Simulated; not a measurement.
## Effective band structure of GdMg3

How much of the parent's band structure survives the superstructure in GdMg3? Spin–orbit coupling is left out of the bands unless a step names it.

Program: an electronic-structure code. Level of theory: DFT, LDA+U, plane-wave PAW, default files, scalar-relativistic. Results are calculated unless marked as measured.

## 1. Set-up

Symmetry: Fm-3m, No. 225, cubic system. Conventional cell: a = 7.310 Å, b = 7.310 Å, c = 7.310 Å, α = 90.00°, β = 90.00°, γ = 90.00°. Gd has 8 Mg at 3.17 Å nearest. Nearest to Mg lie 4 Gd at 3.17 Å and 4 Mg at 3.17 Å. Nearest to Mg lie 8 Mg at 3.17 Å. Farther neighbours are not listed.

## 2. Unfolding onto the small cell

The supercell folds the bands of 4 small cells together. Projecting each state on the small cell's wave vectors undoes that and gives the initial-state part of what angle-resolved photoemission maps, without matrix elements.

Input file input.yaml:

```yaml
crystal:
  lattice:
    - [0.0, 3.655, 3.655]
    - [3.655, 0.0, 3.655]
    - [3.655, 3.655, 0.0]
  atoms:
    - { symbol: Gd, position: [0.0, 0.0, 0.0], spin: 7.0 }
    - { symbol: Mg, position: [0.75, 0.75, 0.75] }
    - { symbol: Mg, position: [0.25, 0.25, 0.25] }
    - { symbol: Mg, position: [0.5, 0.5, 0.5] }
magnetization:
  spin_polarized: true
kpoints:
  mp_grid: { grid: [8, 8, 8] }
  band_path:
    path:
      - [[0.0, 0.0, 0.0], [0.5, 0.0, 0.5], [0.625, 0.25, 0.625]]
      - [[0.375, 0.375, 0.75], [0.0, 0.0, 0.0], [0.5, 0.5, 0.5], [0.5, 0.25, 0.75], [0.5, 0.0, 0.5]]
    npoints: 8
scf:
  occupations: { method: fermi_dirac, width: 0.05 }
  n_extra_bands: 10
hamiltonian:
  xc: lda
  pseudopotentials: { kind: paw }
  hubbard: [{ species: Gd, l: f, u_eff: 6 }]
output:
  forces: true
  stress: true
  dos:
    projected: true
    de: 0.05
    e_range: [-30, 12]
    nscf_kmesh: { grid: [12, 12, 12] }
  fatbands: true
  eigenstates:
    kpoints:
      - [0.0, 0.0, 0.0]
      - [0.08333333, 0.0, 0.08333333]
      - [0.16666667, 0.0, 0.16666667]
      - [0.25, 0.0, 0.25]
      - [0.33333333, 0.0, 0.33333333]
      - [0.41666667, 0.0, 0.41666667]
      # [... 42 more points ...]
      - [-0.33333333, -0.33333333, 0.0]
      - [-0.41666667, -0.41666667, 0.0]
    e_range: [-9.0, 4.0]
    unfold: { supercell_matrix: [[2, 1, 1], [1, 2, 1], [1, 1, 2]] }
  write_density: true
  write_potential: true
  elf: true
  volumetric_format: npy
```

The run is started by

```
$ dft run input.yaml --threads 4 --pin off --max-ram 8192MiB --backend cpu --events-out ev --progress --plain --runs-dir out
```

Numbers of over 12 decimals in the logs are rounded to 6 here.

What it wrote:

```text
Gd: projections on atomic orbitals take those of the free atom [Kr 4d10] 4f7 5s2 5p6 5d1 6s2, of charge +0.00 (hamiltonian.pseudopotentials.projection_atoms); the dataset's partial waves leave at most 2.5e-4 of an orbital's norm unspanned inside its sphere
Mg: projections on atomic orbitals take those of the free atom [He] 2s2 2p6 3s2, of charge +0.00 (hamiltonian.pseudopotentials.projection_atoms); the dataset's partial waves leave at most 2.0e-8 of an orbital's norm unspanned inside its sphere
scf.n_extra_bands = 10 over 24 filled bands (N_el = 48.0): the run solves 34 bands
Engine: dft, x86_64-unknown-linux-gnu
Pseudopotentials: kind: paw
Pseudopotential: Gd, paw, valence charge 18, recommended cutoff 420 eV (normal), Gd.paw
Pseudopotential: Mg, paw, valence charge 10, recommended cutoff 420 eV (normal), Mg.paw
Functional definition: SPW92
  exchange = slater_x
  correlation = pw_c
Crystal: 4 atoms, lattice volume = 97.654 Å³
Basis set: ecut = 420 eV, 1917 PW (Γ)
Bands: 34, of which v1, the nominal top of the filled ones, is band 24 counted from 1 (23 counted from 0)
Symmetry: 48 space group operations
Space group: Fm-3m (ITA 225), of the structure as read, at distance tolerance 4.6e-5 Å
Magnetic group: BNS 225.116 (UNI 1618), of the structure as read, at distance tolerance 4.6e-5 Å
k-points: 29 of 512
Non-local potential: Gd, projectors of the file, l = 0: 3, l = 1: 2, l = 2: 2, l = 3: 3
Non-local potential: Mg, projectors of the file, l = 0: 3, l = 1: 2, l = 2: 1
PAW form: soft (Blöchl's): semilocal exchange-correlation on the pseudo side does not see the compensation charge
PAW frozen core: Gd, regenerated for the run's functional, and the local potential with it (the file was generated under x = pbe(κ = 0.804, μ = 0.219515), c = pbe(β = 0.066725))
PAW frozen core: Mg, regenerated for the run's functional, and the local potential with it (the file was generated under x = pbe(κ = 0.804, μ = 0.219515), c = pbe(β = 0.066725))
PAW one-centre angular grid: Gd, 590 points (default); XC on 64 Gauss nodes
PAW one-centre angular grid: Mg, 110 points (default); XC on 64 Gauss nodes
Initial density: superposition of atomic densities (chi_scale 0.1, normalization cell)
Starting moments: Σ|m| = 7 μB on 1 of 4 sites
Initial wavefunctions: pseudopotential atomic-orbital guess
Functional: x = slater, c = lda
iter 1 solved again at ethr=1.15e-3 eV; its pass at ethr=3.10e-3 eV (dr2=5.54e-1 eV) is discarded
SCF iter   1: F=—  HF=-14830.910693 eV  |F-HF|=—  |Δ(HF+E_count)|=         —  Δρ=2.82e-2 (↑9.87e-3 ↓2.82e-2)  dr2=5.53e-1  dr2_m=2.59e-1  M=7.218 μB ∫|m|=7.267 μB  β_m=0.30  ethr=1.15e-3  ⟨swp⟩=1.0  Hψ=10490  notcnv=0
Mixer restart at iter 1: flushing history
preconditioner: auto → Kerker (q_TF=auto, 2.424 Å⁻¹)  [metal: Δε(μ)=0.009 eV  Ē_g=7.453 eV  σ=0.050 eV  W_gap=0.05  n_scr=14 (ndim 8)  ℏωp=15.0 eV  f_vac=0.000  D(μ)=3.18/eV (n_scr^D=14)]
spin=Collinear: Kerker preconditioning applied to the charge; magnetization (m = ρ↑ − ρ↓) channel mixes plain (no charge-response kernel on spin).
SCF iter   2: F=—  HF=-14831.194237 eV  |F-HF|=—  |Δ(HF+E_count)|=   2.84e-1  Δρ=2.39e-2 (↑8.31e-3 ↓2.39e-2)  dr2=3.95e-1  dr2_m=1.92e-1  M=7.278 μB ∫|m|=7.326 μB  β_m=0.37  ethr=1.15e-3  ⟨swp⟩=2.5  Hψ=2718  notcnv=0
SCF iter   3: F=—  HF=-14831.845781 eV  |F-HF|=—  |Δ(HF+E_count)|=   6.52e-1  Δρ=5.03e-3 (↑2.37e-3 ↓5.03e-3)  dr2=4.28e-2  dr2_m=5.71e-3  M=7.390 μB ∫|m|=7.436 μB  β_m=0.54  ethr=8.22e-4  ⟨swp⟩=2.9  Hψ=4326  notcnv=0  defer=18
SCF iter   4: F=—  HF=-14831.830328 eV  |F-HF|=—  |Δ(HF+E_count)|=   1.55e-2  Δρ=1.62e-3 (↑1.20e-3 ↓1.62e-3)  dr2=6.02e-3  dr2_m=8.23e-4  M=7.401 μB ∫|m|=7.450 μB  β_m=0.77  ethr=8.92e-5  ⟨swp⟩=2.3  Hψ=4033  notcnv=0  defer=11
SCF iter   5: F=—  HF=-14831.836914 eV  |F-HF|=—  |Δ(HF+E_count)|=   6.59e-3  Δρ=1.04e-3 (↑4.27e-4 ↓1.04e-3)  dr2=1.85e-3  dr2_m=2.39e-4  M=7.395 μB ∫|m|=7.445 μB  β_m=0.78  ethr=1.25e-5  ⟨swp⟩=2.0  Hψ=3696  notcnv=0  defer=11
SCF iter   6: F=—  HF=-14831.838162 eV  |F-HF|=—  |Δ(HF+E_count)|=   1.25e-3  Δρ=2.78e-4 (↑2.78e-4 ↓1.56e-4)  dr2=1.83e-4  dr2_m=5.45e-6  M=7.399 μB ∫|m|=7.449 μB  β_m=0.68  ethr=3.86e-6  ⟨swp⟩=2.0  Hψ=3591  notcnv=0  defer=11
SCF iter   7: F=—  HF=-14831.838034 eV  |F-HF|=—  |Δ(HF+E_count)|=   1.28e-4  Δρ=7.23e-5 (↑5.14e-5 ↓7.23e-5)  dr2=1.44e-5  dr2_m=2.24e-7  M=7.399 μB ∫|m|=7.449 μB  β_m=0.82  ethr=3.81e-7  ⟨swp⟩=2.0  Hψ=3119  notcnv=0  defer=11
SCF iter   8: F=—  HF=-14831.838035 eV  |F-HF|=—  |Δ(HF+E_count)|=   7.03e-7  Δρ=1.27e-5 (↑1.27e-5 ↓1.07e-5)  dr2=6.22e-7  dr2_m=1.64e-8  M=7.399 μB ∫|m|=7.449 μB  β_m=0.91  ethr=3.00e-8  ⟨swp⟩=2.0  Hψ=3196  notcnv=0  defer=11
SCF iter   9: F=—  HF=-14831.838035 eV  |F-HF|=—  |Δ(HF+E_count)|=   2.51e-7  Δρ=6.89e-6 (↑2.33e-6 ↓6.89e-6)  dr2=5.47e-8  dr2_m=1.21e-8  M=7.399 μB ∫|m|=7.449 μB  β_m=0.88  ethr=1.30e-9  ⟨swp⟩=2.0  Hψ=3201  notcnv=0  defer=11
SCF iter  10: F=-14831.838035 eV  HF=-14831.838035 eV  |F-HF|=1.29e-8  |Δ(HF+E_count)|=   6.61e-8  Δρ=3.34e-6 (↑1.05e-6 ↓3.34e-6)  dr2=1.36e-8  dr2_m=2.97e-9  M=7.399 μB ∫|m|=7.449 μB  ethr=1.14e-10  ⟨swp⟩=6.9  Hψ=10853  notcnv=0
SCF 1 converged in 10 iterations: F = -14831.838035 eV  dr2 = 1.36e-8
  greatest PAW one-centre occupation: 1.000 electrons in one spin orbital (limit 2), on the Mg atom at site 2 (counted from 0), in its partial waves of l = 1
the search or the solves at the SCF's close seem to have found levels that the self-consistency loop had missed (the run counts 1). By its estimate they hold under 1e-12 electrons; where the run keeps them, the occupations were computed again with them
NSCF: frozen V_eff on 50 k-points
NSCF: frozen V_eff on 72 k-points
[...]
SCF converged after 10 iterations
Magnetization: 7.3994 μB (27.6997 up, 20.3003 down)
Absolute magnetization: 7.4495 μB (∫|ρ↑−ρ↓|, with the PAW one-centre terms)
Spin contamination: 0.0176 ħ² per cell (⟨S²⟩ above its minimum at these occupations)
Per-site moments (μB) at R_I (Å): [(7.189731, 1.305696), (0.018070, 1.305696), (0.018070, 1.305696), (-0.016888, 1.305696)]
Free energy (F): -14831.838035 eV
Harris-Foulkes:  -14831.838035 eV  (|F-HF|=1.29e-8)
Internal energy: -14831.819299 eV  (E = F + TS)
E sigma→0 (E₀):  -14831.828667 eV
Entropy (-TS):   -0.018736 eV (-4.684 meV/atom)
Fermi energy:    7.857065 eV
--- Per-component energies (eV) ---
  E_band       = -1132.764696
  E_kinetic    = 631.507723
  E_local      = -6968.140076  (includes V_loc(G=0)·N_el)
  E_nonlocal   = 581.462724
  E_hartree    = 2599.405447
  E_xc         = -316.913515
  E_vxc        = -363.731029  (∫ρ·V_xc dr)
  E_hubbard    = 0.032168  (on-site DFT+U / exact-exchange correction)
  E_vhub       = -20.957393  (the Hubbard potential's part of the band-sum identity)
  E_paw        = -7057.387354  (= ΣΔE_a)
  E_vpaw       = -191.722514  (= ΣTr[D̂ρ^β])
  E_aug_tail   = 0.000002  (compensation charges beyond the density's cutoff)
  E_ewald      = -4303.516889
  E_core_change = 1.730471  (= ΣΔE_core)
  E_smearing   = -0.018736  (= −TS)
  E_closure    = -0.000000  (closes the sum)
  Σ components = -14831.838035   (vs F -14831.838035, Δ=0.00e0)
--- Forces (eV/Å), atoms counted from 1 ---
  atom   1  Gd    -0.00000000     0.00000000    -0.00000000
  atom   2  Mg    -0.00000000     0.00000000    -0.00000000
  atom   3  Mg     0.00000000    -0.00000000    -0.00000000
  atom   4  Mg     0.00000000    -0.00000000    -0.00000000
  max |Σ_I F_I| component: 5.20e-18 eV/Å
--- Stress (GPa, compression-positive) ---
       -2.311332      -0.000000       0.000000
       -0.000000      -2.311332      -0.000000
        0.000000       0.000000      -2.311332
  P = ⅓ Tr σ = -2.3113 GPa (-23.113 kbar)
--- Band table (eV; the first three rows and the last of 58) ---
  k-point 0 ↑: bands = [... 20 lower, -0.6007, -0.6007, -0.6007, 1.5216, 6.9845, 6.9845, 6.9845, 8.4420, ... 6 higher]
  k-point 1 ↑: bands = [... 20 lower, -0.6021, -0.6021, -0.6006, 1.6746, 6.6080, 7.0352, 7.0352, 8.2320, ... 6 higher]
  k-point 2 ↑: bands = [... 20 lower, -0.6050, -0.6050, -0.6005, 2.1214, 5.7676, 7.0487, 7.0487, 8.1500, ... 6 higher]
  k-point 28 ↓: bands = [... 20 lower, 8.8877, 8.8877, 9.3906, 9.9849, 10.4257, 10.4396, 10.4461, 10.4461, ... 6 higher]
Occupation matrices written to <dir>
```

Run time: 9.4 s. Hardware: 4 threads of Intel Xeon Platinum 8488C (Sapphire Rapids), shared host; peak memory 0.68 GiB.

The column dr2 measures how far the density is from self-consistency, as an energy; F and HF (Harris–Foulkes) agree once it is small.

Numbers from this step:

- free energy: -14831.8380 eV
- energy at zero smearing: -14831.8287 eV
- smearing term TS: 0.01874 eV
- Fermi energy: 7.857 eV
- magnetization: 7.399 μB
- absolute magnetization: 7.449 μB
- site moments: 7.190, 0.01807, 0.01807, -0.01689 μB
- symmetry operations: 48
- pressure: -2.311 GPa
- zero of energy: Fermi level
- share of occupied states in no projected shell: 0.0531 of the occupied states in the window
- DOS at the Fermi level: 2.114 states/eV/cell

A(k,E), total, spin up over k along the path and E. Zero: Fermi level.

Ten even steps from '_' (0.01 eV⁻¹) to '@' (1.93 eV⁻¹), each cell a mean:
```
______________..--..____________..____==--==::__--..::::____
__....____::--::....______________..__..**::----::::****::__
____--::::........::....::________..____::::..**....::..--..
____::====::....::..::--::..______::::..__::::--....____..::
________..--##==::__..::..________..--::....==----**--__..__
__________..--==::......____________..::__....__====..____::
__________::__..--====::______________..::::......__..::::++
..______..::__....====::______..______--##****==::__++**==::
________....________..________________::........____..::..__
________::__________....______________..________________::::
______....__________..::____________....__________________..
______..______________....__________::______________________
______::________________..__________..______________________
____....________________::________....______________________
____::__________________..::______::________________________
__..::____________________--____....________________________
..--______________________..--..--__________________________
++..________________________--++..__________________________
..____________________________..____________________________
____________________________________________________________
::::::::::::::::::::::::::::::::::::::::::::::::::::::::::::
@@@@@@@@@@@@@@@@@@@@@@@@@@@@@@@@@@@@@@@@@@@@@@@@@@@@@@@@@@@@
```
Columns: k along the path (Å⁻¹) from 0 to 7.99 (not evenly spaced); rows upwards: E (eV) from -8.71 to 3.00.

A(k,E), total, spin dn over k along the path and E. Zero: Fermi level.

Ten even steps from '_' (0.00 eV⁻¹) to '@' (2.05 eV⁻¹), each cell a mean:
```
**##%%%%%%########%%####%%##****##%%%%##%%%%%%@@%%##%%@@@@##
--**%%@@%%##**##**####**##**==--++**++******++********%%####
......::====++--::....::::::......----..++--::**::==**::::..
________..--##==::__..::..________..--::..::++==--**--....__
__________..--==::......____________..--....::..====..____..
__________..__::::::....______________........__..__......::
________..::____--**++::______________::****++--::__++++==++
________....______..::..______________..::::::::..__..--::..
________..____________________________::______________..::__
________..__________..::______________..________________..::
______....________..__..____________..______________________
______..______________....__________::______________________
______..________________::________....______________________
____....________________..________..________________________
____::____________________::______::________________________
__::..____________________--____::..________________________
::--______________________..--::--__________________________
--__________________________::--____________________________
____________________________________________________________
____________________________________________________________
____________________________________________________________
____________________________________________________________
```
Columns: k along the path (Å⁻¹) from 0 to 7.99 (not evenly spaced); rows upwards: E (eV) from -8.71 to 3.00.

Electronic bands along the path, in eV, zero at the Fermi level; # counts the bands kept:

| point | up #11 | up #12 | up #13 | up #14 | down #3 | down #4 | down #5 | down #6 |
| --- | --- | --- | --- | --- | --- | --- | --- | --- |
| Γ | -0.89 | 0.57 | 0.57 | 2.11 | -0.48 | -0.48 | 1.17 | 1.17 |
| halfway | -0.83 | -0.83 | 0.96 | 1.55 | -1.04 | -0.54 | -0.54 | 1.60 |
| X | -0.56 | -0.56 | -0.15 | 1.30 | -2.04 | -0.41 | -0.41 | 0.26 |
| halfway | -1.03 | -0.61 | 0.60 | 1.19 | -2.26 | -0.77 | -0.44 | 0.97 |
| U | -0.99 | -0.70 | 0.90 | 1.36 | -2.87 | -0.67 | -0.48 | 1.54 |
| jump to K | -0.99 | -0.70 | 0.90 | 1.36 | -2.87 | -0.67 | -0.48 | 1.54 |
| halfway | -0.47 | -0.34 | 0.79 | 1.13 | -1.43 | -0.14 | 0.11 | 1.22 |
| Γ | -0.89 | 0.57 | 0.57 | 2.11 | -0.48 | -0.48 | 1.17 | 1.17 |
| halfway | -0.82 | 0.28 | 0.28 | 1.04 | -0.46 | -0.46 | 0.73 | 0.73 |
| L | -1.02 | 0.68 | 1.19 | 1.19 | -0.69 | -0.69 | 1.28 | 1.33 |
| halfway | -1.13 | -0.10 | 0.82 | 1.13 | -1.73 | -0.87 | 0.34 | 1.25 |
| W | -2.29 | 0.61 | 0.61 | 0.92 | -2.72 | -2.03 | 1.02 | 1.02 |
| halfway | -1.61 | -0.14 | 0.70 | 1.15 | -2.32 | -1.38 | 0.08 | 1.15 |
| X | -0.56 | -0.56 | -0.15 | 1.30 | -2.04 | -0.41 | -0.41 | 0.26 |

Of the projections kept (Gd s, Gd d, Gd f, Mg s, not projected), the largest for each band there; the rest of the weight can lie on other orbitals:

| point | up #11 | up #12 | up #13 | up #14 | down #3 | down #4 | down #5 | down #6 |
| --- | --- | --- | --- | --- | --- | --- | --- | --- |
| Γ | Gd d 0.90 | Gd d 0.95 | Gd d 0.95 | not projected 1.00 | Gd d 0.86 | Gd d 0.86 | Gd d 0.91 | Gd d 0.91 |
| X | not projected 1.00 | not projected 1.00 | Gd s 0.73 | Gd d 0.98 | Gd d 0.58 | not projected 0.99 | not projected 0.99 | Gd s 0.74 |
| U | Gd s 0.46 | not projected 0.58 | Gd d 0.94 | Gd d 0.45 | Mg s 0.39 | Gd s 0.46 | not projected 0.64 | Gd d 0.85 |
| K | Gd s 0.46 | not projected 0.58 | Gd d 0.94 | Gd d 0.45 | Mg s 0.39 | Gd s 0.46 | not projected 0.64 | Gd d 0.85 |
| Γ | Gd d 0.90 | Gd d 0.95 | Gd d 0.95 | not projected 1.00 | Gd d 0.86 | Gd d 0.86 | Gd d 0.91 | Gd d 0.91 |
| L | Gd d 0.86 | Gd d 0.56 | Gd d 0.96 | Gd d 0.96 | Gd d 0.81 | Gd d 0.81 | Gd d 0.52 | Mg s 0.78 |

Peaks of A(k,E) at the labelled points: for each region the eleven nearest the zero at most, each over 6 % of that point's highest, and the highest may be left out; weight and spread sum the levels within three half widths or 0.3 eV, so near peaks share levels. Peaks of the spectral function:

| point | weight on | E (eV) | A (1/eV) | weight near the peak | rms spread of levels (eV) |
| --- | --- | --- | --- | --- | --- |
| Γ | total | -8.47 | 2.806 | 1.75 | 0.007 |
| Γ | total | -6.27 | 2.615 | 1.871 | 0.077 |
| Γ | total | -0.87 | 0.427 | 0.385 | 0.202 |
| Γ | total | -0.49 | 0.36 | 0.385 | 0.202 |
| Γ | total | 0.59 | 0.331 | 0.291 | 0.297 |
| Γ | total | 1.17 | 0.316 | 0.291 | 0.297 |
| Γ | total | 1.95 | 0.681 | 0.366 | 0.098 |
| Γ | total | 2.65 | 1.71 | 1.442 | 0.175 |
| H | total | -8.47 | 2.787 | 1.751 | 0.007 |
| H | total | -0.85 | 0.277 | 0.171 | 0.202 |
| H | total | -0.45 | 0.299 | 0.171 | 0.202 |
| H | total | 0.59 | 2.816 | 3.204 | 0.299 |
| H | total | 1.17 | 3.08 | 3.204 | 0.299 |
| H | total | 1.99 | 2.712 | 1.77 | 0.095 |
| H | total | 2.63 | 1.952 | 2.102 | 0.309 |
| N | total | -8.47 | 2.788 | 1.75 | 0.003 |
| N | total | -3.63 | 0.261 | 0.202 | 0.254 |
| N | total | -2.09 | 1.131 | 0.952 | 0.136 |
| N | total | -0.47 | 2.823 | 2.226 | 0.144 |
| N | total | 0.23 | 1.059 | 0.819 | 0.207 |
| N | total | 1.31 | 0.969 | 0.532 | 0.067 |
| N | total | 2.59 | 2.87 | 2.232 | 0.192 |
| P | total | -8.47 | 2.785 | 1.749 | 0.007 |
| P | total | -0.87 | 2.608 | 2.722 | 0.205 |
| P | total | -0.49 | 2.677 | 2.722 | 0.205 |
| P | total | 0.57 | 0.472 | 0.143 | 0 |
| P | total | 2.05 | 3.469 | 3.674 | 0.272 |
| P | total | 2.57 | 2.671 | 3.228 | 0.3 |

(Continued in part 2 of 2.)

[Logs are printed without paths, hosts, clocks, repeated set-up lines and the standing remarks that a program may print on its own settings, such as how far it seeks lower states.]

[Hosts, paths, dates, database ids (printed as entryN), source tags and the programs' standing remarks are cut or masked in the printed files.]

[Maps of the electrostatic potential energy from the program leave out the sawtooth potential of an applied field or a dipole correction, so their vacuum need not be flat; work functions include it.]
